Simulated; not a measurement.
# SnO2 (P4_2/mnm): V_Sn, q = −2, part 2 of 2

One charge state (−2) of a vacancy in SnO2 (P4_2/mnm), run in a cell of 72 host atoms with 1 Sn taken out.

Plane-wave PAW DFT, PBEsol; relaxation and single points of a defect supercell at fixed charge in a uniform background.

So far: The starting structure; Relaxing the atoms, PBEsol.

### Step 3. Single point on the relaxed structure

Level of this step: plane-wave PAW DFT, PBEsol; single point of a charged defect supercell on the structure relaxed with PBEsol; PAW set soft_1.

Defect states can disperse in a cell of this size, so the energy is taken again at a 2×2×2 shifted mesh, on the relaxed structure. This run also reports how far each state near the gap is spread.

The sampling is now a 2×2×2 shifted mesh.

qm2.point/input.yaml reads:

```yaml
crystal:
  checkpoint: "../qm2.relax_smeared.run"
  host: checkpoint
total_charge: -2
basis:
  ecutwfc: 420
  xc_grid: 2
hamiltonian:
  xc: pbesol
  pseudopotentials: { kind: paw, paw: { folder: soft_1 }, xc_functional: pbe }
kpoints:
  mp_grid: { grid: [2, 2, 2], shift: [0.5, 0.5, 0.5] }
scf:
  occupations: { method: fermi_dirac, width: 0.01 }
  max_iter: 80
output:
  forces: true
  eigenvalues: true
  charged_corrections:
    epsilon: [4.6, 4.6, 4.91]
    static_epsilon: [13.48, 13.48, 10.41]
    defect_position: [0.5, 0.5, 0.666667]
  eigenstates: { localisation: true }
  populations: true
  band_densities: [{ bands: [v1, v1] }, { bands: [c1, c1] }]
  write_density: true
  write_potential: true
  volumetric_format: npy
checkpoint:
  read: "../qm2.relax_smeared.run"
  write: "../qm2.point.run"
  compress: false
  write_wavefunctions: false
  write_every: 100000
```

The run is started by

```bash
> dft run input.yaml --threads 4 --pin off --max-ram 15073MiB --backend cpu --events-out ev --progress --plain --runs-dir out
```

Numbers of over 12 decimals in the logs are rounded to 6 here.

The log of the run:

```text
[...]
crystal.checkpoint: the structure is that of <dir>, a `relax` run, at its step 7: its result, under pbesol at a charge of -2 e; 71 atoms read, 0 with a starting moment; crystal.structure_sha256 for this input is
[...]
Crystal: 71 atoms, lattice volume = 876.309 Å³
Basis set: ecut = 420 eV, 17113 PW (Γ), exchange–correlation on 128×128×144 points (8 copies of the dense FFT grid, shifted against one another)
Bands: 377, of which v1, the nominal top of the filled ones, is band 306 counted from 1 (305 counted from 0)
Symmetry: 1 space group operations
[...]
k-points: 4 of 8 (time reversal used)
[...]
Stability of the state it starts from, as read at its close in the unpolarized treatment: not read negative (Ritz values of 1 − χ₀K, real part plus size of imaginary part, from 1.1 to 1.2, by its mixing steps under no symmetry)
[...]
iter 1 solved again at ethr=1.13e-5 eV; its pass at ethr=3.10e-3 eV (dr2=6.90e-2 eV) is discarded
[...]
SCF iter  15: F=-163738.873605 eV  HF=-163738.873605 eV  |F-HF|=4.33e-8  |Δ(HF+E_count)|=   1.06e-8  Δρ=2.80e-6  dr2=5.50e-8  ethr=1.63e-11  ⟨swp⟩=11.2  Hψ=9601  notcnv=0
SCF 1 converged in 15 iterations: F = -163738.873605 eV  dr2 = 5.50e-8
[...]
SCF converged after 15 iterations
Free energy (F): -163738.873605 eV
[...]
Internal energy: -163738.859078 eV  (E = F + TS)
E sigma→0 (E₀):  -163738.866341 eV
Entropy (-TS):   -0.014527 eV (-0.205 meV/atom)
Fermi energy:    8.631738 eV
[...]
--- Forces (eV/Å), atoms counted from 1 ---
  atom   1  Sn     0.00278013     0.00863905    -0.04268912
  atom   2  Sn     0.00246722     0.00602294     0.02505084
  [... 15 atoms left out ...]
  atom  18  O     -0.02726867    -0.02166329    -0.00678144
  [... 9 atoms left out ...]
  atom  28  O     -0.03976856    -0.03227738     0.00838314
  [... 4 atoms left out ...]
  atom  33  O     -0.00129420     0.00632740    -0.00184221
  atom  34  O      0.02512344     0.03654334    -0.01176604
  [... 12 atoms left out ...]
  atom  47  O     -0.03273840    -0.03379450     0.00844360
  [... 3 atoms left out ...]
  atom  51  O      0.00536557     0.00088497    -0.00366887
  [... 1 atom left out ...]
  atom  53  O      0.03470176     0.03244511    -0.01211628
  [... 2 atoms left out ...]
  atom  56  Sn    -0.03465007    -0.03337192    -0.00138623
  [... 5 atoms left out ...]
  atom  62  Sn     0.03058059     0.02837240    -0.00038321
  [... 5 atoms left out ...]
  atom  68  O      0.02606092     0.01757419     0.00451359
  [... 3 atoms left out ...]
  max |Σ_I F_I| component: 5.01e-6 eV/Å
[...]
F Makov-Payne    = n/a  (the rows are of the electrons' constant alone; dft place-levels tells what screens the charge)
[...]
--- Band table (eV) ---
[...]
[... further k-points left out ...]
--- Löwdin populations: 71 sites ---
  site symbol       q [e]
     0     Sn     12.3053
     1     Sn     12.3096
  [... 15 atoms left out ...]
    17      O      6.6913
  [... 9 atoms left out ...]
    27      O      6.7134
  [... 4 atoms left out ...]
    32      O      6.7971
    33      O      6.7134
  [... 12 atoms left out ...]
    46      O      6.7135
  [... 3 atoms left out ...]
    50      O      6.7971
  [... 1 atom left out ...]
    52      O      6.7136
  [... 2 atoms left out ...]
    55     Sn     12.3006
  [... 5 atoms left out ...]
    61     Sn     12.3008
  [... 5 atoms left out ...]
    67      O      6.6911
  [... 3 atoms left out ...]
  spilling = 0.005045 (of n_electrons = 612.000000)
--- Band densities, each state counted as filled ---
  window                                       electrons  max residual (eV)  cut levels
  bands: [v1, v1]                               2.000000             3.6e-9           0
  bands: [c1, c1]                               2.000000             2.6e-8           0
```

Wall time 2.1 min (4 threads of Arm Neoverse V2, shared host); peak memory 5.6 GiB.

In the SCF lines HF is the Harris–Foulkes energy and dr2 the Hartree energy of the density residual, in eV; the loop may stop once dr2 is under the threshold and the program's other checks hold. Hψ counts applications of the Hamiltonian.

Under PBEsol at a 2×2×2 shifted mesh the largest force component on this structure is 0.04 eV/Å.

States next to the filling edge at the first k-point, on the run's own zero (eigenstates.tsv). The participation number counts the atoms that a state is spread over, of 71; bands count from 0.

| spin | band | energy (eV) | occupation | participation | largest share on | share |
| --- | --- | --- | --- | --- | --- | --- |
| both | 300 | 8.283 | 2.00 | 9.2 | O28 | 0.16 |
| both | 301 | 8.420 | 2.00 | 10.9 | O18 | 0.17 |
| both | 302 | 8.458 | 2.00 | 9.1 | O47 | 0.16 |
| both | 303 | 8.495 | 2.00 | 13.0 | O68 | 0.12 |
| both | 304 | 8.517 | 2.00 | 12.4 | O53 | 0.12 |
| both | 305 | 8.613 | 1.73 | 9.5 | O34 | 0.14 |
| both | 306 | 8.659 | 0.13 | 13.3 | O28 | 0.12 |
| both | 307 | 10.808 | 0.00 | 68.4 | O18 | 0.02 |
| both | 308 | 12.171 | 0.00 | 48.3 | Sn20 | 0.04 |
| both | 309 | 12.353 | 0.00 | 51.9 | Sn14 | 0.04 |
| both | 310 | 12.456 | 0.00 | 59.0 | Sn8 | 0.03 |

Löwdin populations of the atoms near the centre, and their excess over far atoms of the same element, which can also hold differences between inequivalent host sites (the log counts sites from 0):

| atom | distance from the centre (Å) | electrons | excess |
| --- | --- | --- | --- |
| O18 | 2.08 | 6.691 | -0.112 |
| O68 | 2.08 | 6.691 | -0.112 |
| O34 | 2.19 | 6.713 | -0.090 |
| O28 | 2.19 | 6.713 | -0.090 |
| O47 | 2.19 | 6.713 | -0.089 |
| O53 | 2.19 | 6.714 | -0.089 |
| Sn62 | 3.16 | 12.301 | -0.004 |
| Sn56 | 3.16 | 12.301 | -0.004 |

Electrostatic potential energy in the ab plane at fractional z = 0.667, through the centre, with atoms of Sn and O within 0.45 Å of it. With pseudopotentials it is smooth inside the atoms' cores, unlike the true potential.

Ten even steps from '_' (-29 eV) to '@' (18 eV), each cell a mean:
```
%%==::**%%@@@@@@@@%%##--==%%##::==##%%@@@@@@%%%%++::**
::::++##%%@@@@@@%%****++::::::--**%%%%@@@@@@##****==::
****##%%%%@@@@##::__..**##****##%%%%%%@@%%**..__::****
%%%%%%%%%%%%%%**______++%%%%%%%%%%%%%%%%%%==____..##%%
@@@@@@@@%%%%%%##--..--%%@@@@@@@@@@%%%%%%%%**::..++%%@@
@@@@@@@@%%%%%%%%%%%%%%@@@@@@@@@@@@%%%%%%%%%%%%%%%%@@@@
@@@@%%++--**%%%%%%%%@@@@@@@@@@@@##====##%%%%%%%%@@@@@@
%%%%++____..##%%%%@@@@@@@@@@@@%%--____--%%%%%%%%%%%%%%
####==____..##@@@@@@@@@@@@@@@@%%--____--%%%%%%%%%%%%##
--==**====##@@@@@@@@@@@@@@@@@@@@%%====##@@@@@@%%##++--
++::--##%%@@@@@@@@@@@@@@@@@@@@@@@@@@@@@@@@@@%%%%++::--
@@**::**%%@@@@@@@@@@@@@@@@@@@@@@@@@@@@@@@@@@%%##==::%%
%%==::**%%@@@@@@@@@@@@@@@@@@@@@@@@@@@@@@@@@@@@%%++::**
::::++##%%@@@@@@%%##%%@@@@@@@@@@@@@@@@@@@@@@%%##**==::
****##%%%%@@@@%%--__::##@@@@@@@@@@@@@@@@@@##..__--****
%%%%%%%%%%%%%%**______++@@@@@@@@@@@@@@%%%%==____..##%%
@@@@@@@@%%%%%%##--__::##@@@@@@@@@@@@%%%%%%**..__--%%@@
@@@@@@@@%%%%%%%%%%##%%@@@@@@@@@@@@%%%%%%%%%%####%%@@@@
@@@@%%**==**%%%%%%%%@@@@@@@@@@@@%%**++##%%%%%%%%@@@@@@
%%%%**____..##%%%%%%%%%%%%%%@@%%==____--%%%%%%%%@@%%%%
####==____..##%%%%%%%%%%########::____--%%%%%%%%%%%%##
--==**--::++%%@@@@%%%%##==----++++::--##@@@@@@%%##**--
++::--##%%@@@@@@@@%%##--::++--::++##%%@@@@@@%%%%++::--
@@**::**%%@@@@@@@@%%**::++@@@@--==##%%@@@@@@%%##==::%%
```
Columns run along a (9.5 Å; values clipped at the 3rd and 97th percentile), rows up along b (9.5 Å). Atoms in or near the plane, at fractional coordinates: Sn at (0.00, 0.00), O at (0.15, 0.15), O at (0.35, 0.35), Sn at (0.00, 0.50), O at (0.15, 0.66), O at (0.34, 0.85), Sn at (0.50, 0.00), O at (0.66, 0.15), O at (0.85, 0.34), O at (0.65, 0.65), O at (0.85, 0.85).

Valence density in the ab plane at fractional z = 0.667, through the centre, with atoms of Sn and O within 0.45 Å of it. It is the smooth field of the valence electrons, not physical close to the nuclei.

Ten even steps from '_' (0 e/Å³) to '@' (11 e/Å³), each cell a mean:
```
##==..__________________--##**::__________________::**
::..______________..____..::..______________________..
________________::==::..__________________..--==::____
______________..--**==..__________________..++**--____
________________..::..______________________::::..____
______________________________________________________
______....________________________....________________
____..==++::____________________::++==..______________
____..==++::____________________::++++..______________
______....________________________....________________
==::______________________________________________..--
@@++..____________________________________________::##
##==..____________________________________________::**
::..________________________________________________..
________________::==::______________________::--..____
________________--**==..__________________..++**--____
________________..--::______________________::--..____
______________________________________________________
______....________________________....________________
____..--++::____________________..====..______________
____..==**--____________________::++++::______________
______..::..____________________..::::________________
==::____________________::==--..__________________..--
@@++..________________..++@@%%--__________________::##
```
Columns run along a (9.5 Å), rows up along b (9.5 Å). Atoms in or near the plane, at fractional coordinates: Sn at (0.00, 0.00), O at (0.15, 0.15), O at (0.35, 0.35), Sn at (0.00, 0.50), O at (0.15, 0.66), O at (0.34, 0.85), Sn at (0.50, 0.00), O at (0.66, 0.15), O at (0.85, 0.34), O at (0.65, 0.65), O at (0.85, 0.85).

### Step 4. Outcome

```json
{
 "charge": "−2",
 "total moment": "none, the run has no spin polarisation",
 "energy over the lowest state of this charge, uncorrected": "0.15 eV",
 "energy gained in the first finished relaxation of this state as set up": "2.39 eV, from the randomly displaced start",
 "largest displacement from the ideal sites": "0.12 Å",
 "atoms nearest to the centre": "O 2.08, O 2.08, O 2.19, O 2.19, O 2.19, O 2.19 Å",
 "states at the filling edge": "filled in part"
}
```

At charge −2 the cell relaxes by 2.39 eV from its start (a figure that depends in part on that start) in its first finished relaxation; after the last one (PBEsol) atoms stand up to 0.12 Å from the ideal sites. Another run of this charge, with another spin or start, lies 0.15 eV lower under PBEsol at a 2×2×2 shifted mesh, a margin that sampling or further relaxation can turn. The energy fell by 2.386 eV from the randomly displaced start; against the sites as typed, O53 ends farthest off, by 0.12 Å. Under PBEsol at a 2×2×2 shifted mesh, some levels at the filling edge are filled in part, under a smearing of 0.01 eV. Fixed occupations did not converge here, and a width of 0.01 eV did. Limits: PBEsol makes the gap too small and tends to spread out bound carriers; spin–orbit coupling, which can matter with heavy atoms, is left out.

[Logs are printed without paths, hosts, clocks, repeated set-up lines and the standing remarks that a program may print on its own settings, such as how far it seeks lower states.]

[Hosts, paths, dates, database ids (printed as entryN), source tags and the programs' standing remarks are cut or masked in the printed files.]

[A defect's name tells the site on which it was built; relaxed atoms can leave that site.]

[For some hosts the program warned that the k-mesh of the response run may be too coarse for force constants and the static dielectric constant; such warnings are not shown here.]
